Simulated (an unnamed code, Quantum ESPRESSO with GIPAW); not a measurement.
# C5H4IN: reducing one 13C shielding tensor by hand

A GIPAW calculation (PBEsol, plane-wave PAW, Quantum ESPRESSO with GIPAW in a patched development version; no macroscopic shape term) gives this shielding tensor, in ppm and Cartesian axes, for one C site of C5H4IN (atom 11; CNCH; site symmetry 1):

```
    -48.66       64.42       35.61
     68.92       97.96      -10.92
     26.39       -8.83      -14.53
```

The cell is the Fdd2 form of a database entry, atoms relaxed, static and at 0 K, with no spin-orbit coupling beside its heavy atoms.

Reference lines, from the same functional and files: 13C: δ = (162.2 − σ), zero at TMS, fitted to 6 measured values, from C, KHCO3, Li2CO3, MgCO3, Na2CO3 and SiC, with a scatter of 0.77 ppm r.m.s., on σ without the shape term. Kinds of site that fitted badly were split off after the misses were seen, so the scatter is that of the points kept.

**Task.** Find the isotropic shielding, the principal values, span and skew, and the reduced anisotropy and asymmetry, and turn them into shifts.

1. The isotropic value is a third of the trace: (-48.66 + 97.96 − 14.53) / 3 = 11.6 ppm.

2. Line positions depend to first order on the symmetric part alone, (σ + σᵀ)/2. The antisymmetric part, at most 4.6 ppm here, drops out. Less the isotropic value, the symmetric part is

```
    -60.25       66.67       31.00
     66.67       86.37       -9.88
     31.00       -9.88      -26.12
```

3. For this traceless matrix D, let p = tr(D²)/6 = 3796 and q = det(D)/2 = 67039. With φ = arccos(q / p^(3/2)) / 3 = 24.45°, the eigenvalues are 2√p cos(φ + 120°·m): 112.2, -11.9 and -100.3. So σ11 = -88.7, σ22 = -0.3 and σ33 = 123.8 ppm.

4. Span Ω = σ33 − σ11 = 212.4 ppm. Skew κ = 3(σ_iso − σ22)/Ω = 0.17.

5. In the Haeberlen order, zz is the value farthest from σ_iso (123.8), yy the nearest (-0.3). The reduced anisotropy is σ_zz − σ_iso = 112.2 ppm and η = (σ_yy − σ_xx)/(σ_zz − σ_iso) = 0.79.

6. On the shift scale δ = (162.2 − σ): δ_iso = 150.6 ppm, δ11 = 250.9, δ22 = 162.6, δ33 = 38.5 ppm. From the shielding alone, a static powder pattern of a rigid site has its edges at δ11 and δ33 and its peak at δ22; dipolar coupling to nearby protons would widen it unless decoupled. The line's scatter, 0.77 ppm, is the least error to expect on δ_iso.

The run (Quantum ESPRESSO's gipaw.x, NMR shieldings, PBEsol, H4C5IN, 22 atoms, k-mesh 3×3×3, cutoff 55 Ry) took 14 min on 4 MPI ranks of Arm Neoverse V1, shared host. The earlier runs whose files it reads are not counted.

[Banner, clock, file and message-heading lines were taken out of the pw.x and gipaw.x logs.]

[Logs are printed without paths, hosts, clocks, repeated set-up lines and the standing remarks that a program may print on its own settings, such as how far it seeks lower states.]

[Hosts, paths, dates, database ids (printed as entryN), source tags and the programs' standing remarks are cut or masked in the printed files.]

[This study's Quantum ESPRESSO runs used a patched development version (8.0dev).]
